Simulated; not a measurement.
## Diamond (Fd-3m, 2 atoms a cell): a sound gap and some common mistakes

A sound PBE run on Diamond (Fd-3m, 2 atoms a cell) is set beside faulty ones.

Main program and level: unnamed code; DFT, PBE, plane waves, PAW; PAW set soft_1.

### 1. Starting point

Symmetry: Fd-3m, No. 227, cubic system. Conventional cell: a = 3.567 Å, b = 3.567 Å, c = 3.567 Å, α = 90.00°, β = 90.00°, γ = 90.00°. C has 4 C at 1.54 Å nearest.

The cell and positions come from the Crystallography Open Database and are kept as given unless a step says otherwise.

### 2. The sound run: PBE bands

The cheap functional maps the bands first; the places of the edges decide which points the dearer methods must see.

File input.yaml:

```yaml
crystal:
  lattice:
    - [0.0, 1.78337, 1.78337]
    - [1.78337, 0.0, 1.78337]
    - [1.78337, 1.78337, 0.0]
  atoms:
    - { symbol: C, position: [0.0, 0.0, 0.0] }
    - { symbol: C, position: [0.25, 0.25, 0.25] }
kpoints:
  mp_grid: { grid: [12, 12, 12] }
  band_path:
    path:
      - [[0.0, 0.0, 0.0], [0.5, 0.0, 0.5], [0.625, 0.25, 0.625]]
      - [[0.375, 0.375, 0.75], [0.0, 0.0, 0.0], [0.5, 0.5, 0.5], [0.5, 0.25, 0.75], [0.5, 0.0, 0.5]]
    npoints: 10
hamiltonian:
  xc: pbe
  pseudopotentials: { kind: paw, paw: { folder: soft_1 } }
scf:
  occupations: { method: fermi_dirac, width: 0.02 }
  n_extra_bands: 4
output:
  eigenvalues: true
  forces: true
  stress: true
  write_density: true
  write_potential: true
  elf: true
  volumetric_format: npy
```

Command:

```console
dft run input.yaml --threads 3 --pin off --max-ram 92160MiB --backend cuda --events-out ev --progress --plain --runs-dir out --devices 1 --max-vram 13GiB
```

Numbers of over 12 decimals in the logs are rounded to 6 here.

The log of the run:

```text
scf.n_extra_bands = 4 over 4 filled bands (N_el = 8.0): the run solves 8 bands
GPUs: using 1 of 1 available (devices: 1).
Engine: dft, x86_64-unknown-linux-gnu
Pseudopotentials: kind: paw
Pseudopotential: C, paw, valence charge 4, recommended cutoff 420 eV (normal), soft_1/C.paw
Functional definition: PBE
  parameter kappa = 0.804
  parameter beta = 0.066725
  exchange = pbe_x(kappa = kappa, mu = beta*pi^2/3)
  correlation = pbe_c(beta = beta)
device memory: the entry about to start is reckoned to put 1.2 GiB on a device that reports 40.5 GiB free (of which the cap on the GPU budget leaves the run 13.0 GiB)
GPU FFT provider: cuFFT
GPU libraries: cuBLAS 13.8.2, cuFFT 12.4.0, cuSOLVER 12.3.4
Crystal: 2 atoms, lattice volume = 11.344 Å³
Basis set: ecut = 420 eV, 229 PW (Γ), exchange–correlation on 36×36×36 points (8 copies of the dense FFT grid, shifted against one another)
Bands: 8, of which v1, the nominal top of the filled ones, is band 4 counted from 1 (3 counted from 0)
Symmetry: 48 space group operations
Space group: Fd-3m (ITA 227), of the structure as read, at distance tolerance 2.2e-5 Å
k-points: 72 of 1728
Non-local potential: C, projectors of the file, l = 0: 2, l = 1: 2, l = 2: 1
PAW form: soft (Blöchl's): semilocal exchange-correlation on the pseudo side does not see the compensation charge
PAW one-centre angular grid: C, 110 points (default); XC on 64 Gauss nodes
Initial density: superposition of atomic densities (chi_scale 0.1, normalization cell)
Initial wavefunctions: pseudopotential atomic-orbital guess
GPU buffer pool allocated for 5832 grid points (all kernels)
GPU transforms: local potential and band sums: pruned to the plane-wave sphere, on 18×18×18
Functional: x = pbe(κ = 0.804, μ = 0.219515), c = pbe(β = 0.066725)
SCF iter   1: F=—  HF=-502.168165 eV  |F-HF|=—  |Δ(HF+E_count)|=         —  Δρ=1.39e-1  dr2=1.54e0  ethr=3.10e-3  ⟨swp⟩=4.5  Hψ=3839  notcnv=0
preconditioner: auto → none  [insulator: Δε(μ)=4.800 eV  Ē_g=19.616 eV  σ=0.020 eV  W_gap=1.00  n_scr=0 (ndim 8)  ℏωp=31.2 eV  f_vac=0.000  D(μ)=0.00/eV (n_scr^D=0)  ε∞_Penn≈3.5]
SCF iter   2: F=—  HF=-501.688410 eV  |F-HF|=—  |Δ(HF+E_count)|=   4.80e-1  Δρ=6.02e-2  dr2=2.76e-1  ethr=3.10e-3  ⟨swp⟩=2.9  Hψ=1676  notcnv=0
SCF iter   3: F=—  HF=-501.613928 eV  |F-HF|=—  |Δ(HF+E_count)|=   7.45e-2  Δρ=3.97e-3  dr2=6.65e-4  ethr=3.10e-3  ⟨swp⟩=3.0  Hψ=1152  notcnv=0
SCF iter   4: F=—  HF=-501.614534 eV  |F-HF|=—  |Δ(HF+E_count)|=   6.05e-4  Δρ=3.26e-4  dr2=3.86e-6  ethr=8.31e-6  ⟨swp⟩=2.3  Hψ=1127  notcnv=0
SCF iter   5: F=—  HF=-501.614533 eV  |F-HF|=—  |Δ(HF+E_count)|=   9.93e-7  Δρ=2.68e-5  dr2=2.59e-8  ethr=4.82e-8  ⟨swp⟩=2.2  Hψ=809  notcnv=0
SCF iter   6: F=-501.614533 eV  HF=-501.614533 eV  |F-HF|=9.72e-12  |Δ(HF+E_count)|=   5.84e-8  Δρ=8.34e-7  dr2=3.68e-11  ethr=3.24e-10  ⟨swp⟩=4.8  Hψ=2694  notcnv=0
SCF 1 converged in 6 iterations: F = -501.614533 eV  dr2 = 3.68e-11
[...]
device memory: the entry about to start is reckoned to put 0.5 GiB on a device that reports 38.5 GiB free (of which the cap on the GPU budget leaves the run 13.0 GiB)
NSCF: frozen V_eff on 62 k-points, pencils in batches of 32, up to order 40
SCF converged after 6 iterations
Free energy (F): -501.614533 eV
Harris-Foulkes:  -501.614533 eV  (|F-HF|=9.72e-12)
Internal energy: -501.614533 eV  (E = F + TS)
E sigma→0 (E₀):  -501.614533 eV
Fermi energy:    15.420066 eV
--- Per-component energies (eV) ---
  E_band       = 34.934780
  E_kinetic    = 179.777727
  E_local      = -110.384971  (includes V_loc(G=0)·N_el)
  E_nonlocal   = 45.825680
  E_hartree    = 26.463282
  E_xc         = -95.425949
  E_vxc        = -117.854528  (∫ρ·V_xc dr)
  E_paw        = -199.908982  (= ΣΔE_a)
  E_vpaw       = -15.355682  (= ΣTr[D̂ρ^β])
  E_aug_tail   = 0.000043  (compensation charges beyond the density's cutoff)
  E_ewald      = -347.961363
  E_smearing   = -0.000000  (= −TS)
  E_closure    = 0.000000  (closes the sum)
  Σ components = -501.614533   (vs F -501.614533, Δ=0.00e0)
--- Forces (eV/Å), atoms counted from 1 ---
  atom   1  C     -0.00000000    -0.00000000    -0.00000000
  atom   2  C     -0.00000000    -0.00000000     0.00000000
  max |Σ_I F_I| component: 1.85e-16 eV/Å
--- Stress (GPa, compression-positive) ---
        1.793653       0.000000       0.000000
       -0.000000       1.793653       0.000000
       -0.000000       0.000000       1.793653
  P = ⅓ Tr σ = 1.7937 GPa (17.937 kbar)
--- Band table (eV; the first three rows and the last of 72) ---
  k-point 0: bands = ["-8.1404", "13.3471", "13.3471", "13.3471", "18.9394", "18.9394", "18.9394", "26.5974"]
  k-point 1: bands = ["-7.9480", "12.1206", "13.0238", "13.0238", "19.3615", "19.3615", "19.6521", "26.7646"]
  k-point 2: bands = ["-7.3733", "9.5897", "12.3217", "12.3217", "20.2790", "20.2790", "20.7346", "27.2470"]
  k-point 71: bands = ["1.3675", "1.3675", "5.0184", "5.0184", "23.9674", "23.9674", "25.6376", "25.6376"]
```

Wall time 12 s (1 × NVIDIA H100 80GB HBM3 (shared by 6 runs) with 3 threads of AMD EPYC 7R13 (Zen 3), shared host); peak memory 0.88 GiB.

Numbers from this step:

```yaml
pressure: 1.794 GPa
filled_bands: 4
gap: 4.141 eV
valence_top_at: Γ
conduction_bottom_at: k = (0.350, 0.000, 0.350)
least_direct_gap: 5.592 eV
```

The gap is indirect, with the least direct gap 1.45 eV higher.

### 3. Faulty input 1

input.yaml, the sections that differ from step 2:

```yaml
kpoints:
  mp_grid: { grid: [12, 12, 12] }
  band_path:
    path:
      - [0.0, 0.0, 0.0]
      - [0.5, 0.0, 0.5]
      - [0.625, 0.25, 0.625]
      - [0.375, 0.375, 0.75]
      - [0.5, 0.5, 0.5]
      - [0.5, 0.25, 0.75]
      - [0.35, 0.0, 0.35]
    npoints: 1
scf:
  occupations: { method: fermi_dirac, width: 0.02 }
  n_extra_bands: 4
  max_iter: 60
output:
  eigenvalues: true
  forces: true
  stress: true
basis:
  ecutwfc: 100
# crystal, hamiltonian: as in step 2
```

The log of the run:

```text
Warning: basis.ecutwfc = 100 eV is below the records' recommended 420 eV, and the density's cutoff is lower with it unless basis.ecutrho_ratio is high enough to keep the records' density cutoff: compare with a run at a higher cutoff
[...]
GPUs: using 1 of 1 available (devices: 1).
[...]
GPU FFT provider: cuFFT
GPU libraries: cuBLAS 13.8.2, cuFFT 12.4.0, cuSOLVER 12.3.4
Crystal: 2 atoms, lattice volume = 11.344 Å³
Basis set: ecut = 100 eV, 27 PW (Γ), exchange–correlation on 18×18×18 points (8 copies of the dense FFT grid, shifted against one another)
Bands: 8, of which v1, the nominal top of the filled ones, is band 4 counted from 1 (3 counted from 0)
[... 1 set-up line left out ...]
[...]
k-points: 72 of 1728
[...]
GPU buffer pool allocated for 729 grid points (all kernels)
GPU transforms: local potential and band sums: the whole-box path, slower on large boxes, on 9×9×9 (no pruned transform is built for box sides of 9 points)
[...]
SCF iter   1: F=—  HF=-482.990212 eV  |F-HF|=—  |Δ(HF+E_count)|=         —  Δρ=2.15e-1  dr2=1.62e0  ethr=3.10e-3  ⟨swp⟩=4.5  Hψ=3760  notcnv=0
[...]
SCF iter   6: F=-482.806334 eV  HF=-482.806334 eV  |F-HF|=2.19e-9  |Δ(HF+E_count)|=   3.37e-7  Δρ=7.90e-6  dr2=4.75e-9  ethr=1.25e-9  ⟨swp⟩=5.0  Hψ=2814  notcnv=0
SCF 1 converged in 6 iterations: F = -482.806334 eV  dr2 = 4.75e-9
[...]
NSCF: frozen V_eff on 7 k-points
SCF converged after 6 iterations
Free energy (F): -482.806334 eV
[...]
Internal energy: -482.806334 eV  (E = F + TS)
E sigma→0 (E₀):  -482.806334 eV
Fermi energy:    17.826299 eV
[...]
--- Stress (GPa, compression-positive) ---
       51.539446      -0.000000      -0.000000
       -0.000000      51.539446       0.000000
        0.000000       0.000000      51.539446
  P = ⅓ Tr σ = 51.5394 GPa (515.394 kbar)
--- Band table (eV; the first three rows and the last of 72) ---
[...]
```

Elapsed: 8.7 s, on 1 × NVIDIA H100 80GB HBM3 (shared by 6 runs) with 3 threads; peak memory 0.88 GiB.

It printed:

* Fermi energy: 17.83 eV
* pressure: 51.54 GPa
* gap: 1.053 eV
* least direct gap: 3.796 eV

**Question.** What is the fault?

The run ended normally, though the input holds a fault or crude settings.

The fault: cutoff far too low. The basis can't hold the pseudo-orbitals, so levels and energy are far off. The gap by band count reads 1.05 eV against 4.14 eV.

### 4. Faulty input 2

input.yaml, the sections that differ from step 3:

```yaml
crystal:
  lattice:
    - [0.0, 3.370080835, 3.370080835]
    - [3.370080835, 0.0, 3.370080835]
    - [3.370080835, 3.370080835, 0.0]
  atoms:
    - { symbol: C, position: [0.0, 0.0, 0.0] }
    - { symbol: C, position: [0.25, 0.25, 0.25] }
kpoints:
  mp_grid: { grid: [4, 4, 4] }
scf:
  occupations: { method: fermi_dirac, width: 0.1 }
  n_extra_bands: 4
  max_iter: 50
# hamiltonian, output: as in step 3
# basis: removed
```

The log of the run:

```text
[...]
GPUs: using 1 of 1 available (devices: 1).
[...]
GPU FFT provider: cuFFT
GPU libraries: cuBLAS 13.8.2, cuFFT 12.4.0, cuSOLVER 12.3.4
Crystal: 2 atoms, lattice volume = 76.551 Å³
Basis set: ecut = 420 eV, 1459 PW (Γ), exchange–correlation on 64×64×64 points (8 copies of the dense FFT grid, shifted against one another)
Bands: 8, of which v1, the nominal top of the filled ones, is band 4 counted from 1 (3 counted from 0)
[... 1 set-up line left out ...]
[...]
k-points: 8 of 64
[...]
GPU buffer pool allocated for 32768 grid points (all kernels)
[...]
SCF iter   1: F=—  HF=-487.715664 eV  |F-HF|=—  |Δ(HF+E_count)|=         —  Δρ=1.47e-2  dr2=1.73e-1  ethr=3.10e-3  ⟨swp⟩=4.4  Hψ=388  notcnv=0
[...]
SCF iter   6: F=-487.676882 eV  HF=-487.676882 eV  |F-HF|=3.94e-9  |Δ(HF+E_count)|=   9.00e-7  Δρ=1.92e-6  dr2=2.33e-9  ethr=1.25e-9  ⟨swp⟩=5.0  Hψ=318  notcnv=0
SCF 1 converged in 6 iterations: F = -487.676882 eV  dr2 = 2.33e-9
[...]
SCF converged after 6 iterations
Free energy (F): -487.676882 eV
[...]
Internal energy: -487.562597 eV  (E = F + TS)
E sigma→0 (E₀):  -487.619739 eV
Entropy (-TS):   -0.114285 eV (-57.143 meV/atom)
Fermi energy:    -3.184547 eV
[...]
--- Stress (GPa, compression-positive) ---
       -9.963405       0.000000       0.000000
        0.000000      -9.963405      -0.000000
       -0.000000       0.000000      -9.963405
  P = ⅓ Tr σ = -9.9634 GPa (-99.634 kbar)
--- Band table (eV; the first three rows and the last of 8) ---
[...]
```

Wall time 7 s (1 × NVIDIA H100 80GB HBM3 (shared by 6 runs) with 3 threads); peak memory 0.87 GiB.

It printed:

```
Fermi energy     : -3.185 eV
pressure         : -9.963 GPa
gap              : -0.3281 eV
least direct gap : 1.87e-11 eV
```

**Question.** What is wrong here?

The run ended normally, though the input holds a fault or crude settings.

The fault: lattice typed in bohr. The numbers were read as ångström, so the cell is 1.89 times too long in every direction and the atoms are nearly free. The gap by band count reads -0.33 eV (the bands overlap) against 4.14 eV.

### 5. Faulty input 3

input.yaml, the sections that differ from step 4:

```yaml
crystal:
  lattice:
    - [0.0, 1.78337, 1.78337]
    - [1.78337, 0.0, 1.78337]
    - [1.78337, 1.78337, 0.0]
  atoms:
    - { symbol: C, position: [0.0, 0.0, 0.0] }
    - { symbol: C, position: [0.25, 0.25, 0.25] }
kpoints:
  mp_grid: { grid: [12, 12, 12] }
scf:
  occupations: { method: fixed }
  n_extra_bands: 4
basis:
  ENCUT: 500
# hamiltonian, output: as in step 4
```

The log of the run:

```text
Error: YAML parse error: error: line 22 column 3: unknown field `ENCUT`, expected one of ecutwfc, ecutrho_ratio, smooth_cutoff_half_width, xc_grid, low_memory, fft_grid_basis, precision, gaussian, splines
  --> <input>:22:3
   |
20 |   stress: true
21 | basis:
22 |   ENCUT: 500
   |   ^ unknown field `ENCUT`, expected one of ecutwfc, ecutrho_ratio, smooth_cutoff_half_width, xc_grid, low_memory, fft_grid_basis, precision, gaussian, splines
23 | checkpoint: { write: ck, compress: false, write_wavefunctions: fals…
   |
```

Run time: 0.04 s. Hardware: 3 threads; peak memory 0.028 GiB.

**Question.** What is the fault?

The run ended with an error.

The program's message: “Error: YAML parse error: error: line 22 column 3: unknown field `ENCUT`, expected one of ecutwfc, ecutrho_ratio, smooth_cutoff_half_width, xc_grid, low_memory, fft_grid_basis, precision, gaussian, spl …”

The fault: a key or word of another program. The word belongs to another program; here the wavefunction cutoff is basis.ecutwfc, the mesh kpoints.mp_grid and the screened hybrid hse06.

### 6. Faulty input 4

input.yaml, the sections that differ from step 5:

```yaml
kpoints:
  mp_grid: { grid: [12, 12, 12] }
  band_path:
    path:
      - [0.0, 0.0, 0.0]
      - [0.5, 0.0, 0.5]
      - [0.625, 0.25, 0.625]
      - [0.375, 0.375, 0.75]
      - [0.5, 0.5, 0.5]
      - [0.5, 0.25, 0.75]
      - [0.35, 0.0, 0.35]
    npoints: 1
scf:
  occupations: { method: fixed }
  n_extra_bands: 4
  max_iter: 3
# crystal, hamiltonian, output: as in step 5
# basis: removed
```

The log of the run:

```text
scf.n_extra_bands = 4 over 4 filled bands (N_el = 8.0): the run solves 8 bands
GPUs: using 1 of 1 available (devices: 1).
[... 8 set-up lines left out ...]
device memory: the entry about to start is reckoned to put 1.2 GiB on a device that reports 41.3 GiB free (of which the cap on the GPU budget leaves the run 13.0 GiB)
GPU FFT provider: cuFFT
GPU libraries: cuBLAS 13.8.2, cuFFT 12.4.0, cuSOLVER 12.3.4
Crystal: 2 atoms, lattice volume = 11.344 Å³
Basis set: ecut = 420 eV, 229 PW (Γ), exchange–correlation on 36×36×36 points (8 copies of the dense FFT grid, shifted against one another)
Bands: 8, of which v1, the nominal top of the filled ones, is band 4 counted from 1 (3 counted from 0)
[... 2 set-up lines left out ...]
k-points: 72 of 1728
[... 5 set-up lines left out ...]
GPU buffer pool allocated for 5832 grid points (all kernels)
GPU transforms: local potential and band sums: pruned to the plane-wave sphere, on 18×18×18
[... 1 set-up line left out ...]
SCF iter   1: F=—  HF=-502.168206 eV  |F-HF|=—  |Δ(HF+E_count)|=         —  Δρ=1.39e-1  dr2=1.55e0  ethr=3.10e-3  ⟨swp⟩=4.2  Hψ=6691  notcnv=0
preconditioner: auto → none  [insulator: Δε(μ)=4.800 eV  Ē_g=19.616 eV  n_scr=0 (ndim 8)  ℏωp=31.2 eV  f_vac=0.000  ε∞_Penn≈3.5]
SCF iter   2: F=—  HF=-501.666018 eV  |F-HF|=—  |Δ(HF+E_count)|=   5.02e-1  Δρ=5.55e-2  dr2=2.17e-1  ethr=3.10e-3  ⟨swp⟩=4.9  Hψ=4502  notcnv=0
SCF iter   3: F=—  HF=-501.614028 eV  |F-HF|=—  |Δ(HF+E_count)|=   5.20e-2  Δρ=5.97e-3  dr2=1.30e-3  ethr=2.72e-3  ⟨swp⟩=4.4  Hψ=4390  notcnv=0
Error: did not converge after 3 iterations: dr2 = 1.30e-3 (threshold 1.00e-7), under the density mixer `msr1`, which `scf.mixing.algorithm: auto` chose by the deck's other keys (type `scf.mixing.algorithm: msr1` to keep it); at k-index 0, counted from 0 in this SCF's own list of k-points, the highest band that the last eigensolve's fill by count filled, 13.337255 eV, and the lowest that it left empty, 18.933839 eV, l [...]
```

Wall time 8.2 s (1 × NVIDIA H100 80GB HBM3 (shared by 6 runs) with 3 threads); peak memory 0.82 GiB.

Question: What is the fault?

No converged result was reached; the numbers in the log don't describe the system.

The program's message: “Error: did not converge after 3 iterations: dr2 = 1.30e-3 (threshold 1.00e-7), under the density mixer `msr1`, which `scf.mixing.algorithm: auto` chose by the deck's other keys (type `scf.mixing.algor …”

The fault: too few SCF iterations. The loop ends before the density is self-consistent.

### 7. What came out

| Quantity | Value |
| --- | --- |
| sound run | gap 4.14 eV |
| cutoff far too low | converged, gap 1.05 eV |
| lattice typed in bohr | converged, gap -0.33 eV |
| a key or word of another program | refused |
| too few SCF iterations | not converged |

2 of the 4 faulty inputs ran to the end and printed a gap: a normal exit is no proof of a sound input, and warnings, forces and pressure in the log are worth a look.

[Paths, hosts, dates, memory and timing lines, banners, echoed tables and standing remarks are left out of the program output.]

[Logs are printed without paths, hosts, clocks, repeated set-up lines and the standing remarks that a program may print on its own settings, such as how far it seeks lower states.]

[Runs of the session that timed out or met a known fault of the program may be left out.]

[Cells called generated may have been cut or substituted from an entry of the Crystallography Open Database or the Materials Project.]

[Hosts, paths, dates, database ids (printed as entryN), source tags and the programs' standing remarks are cut or masked in the printed files.]
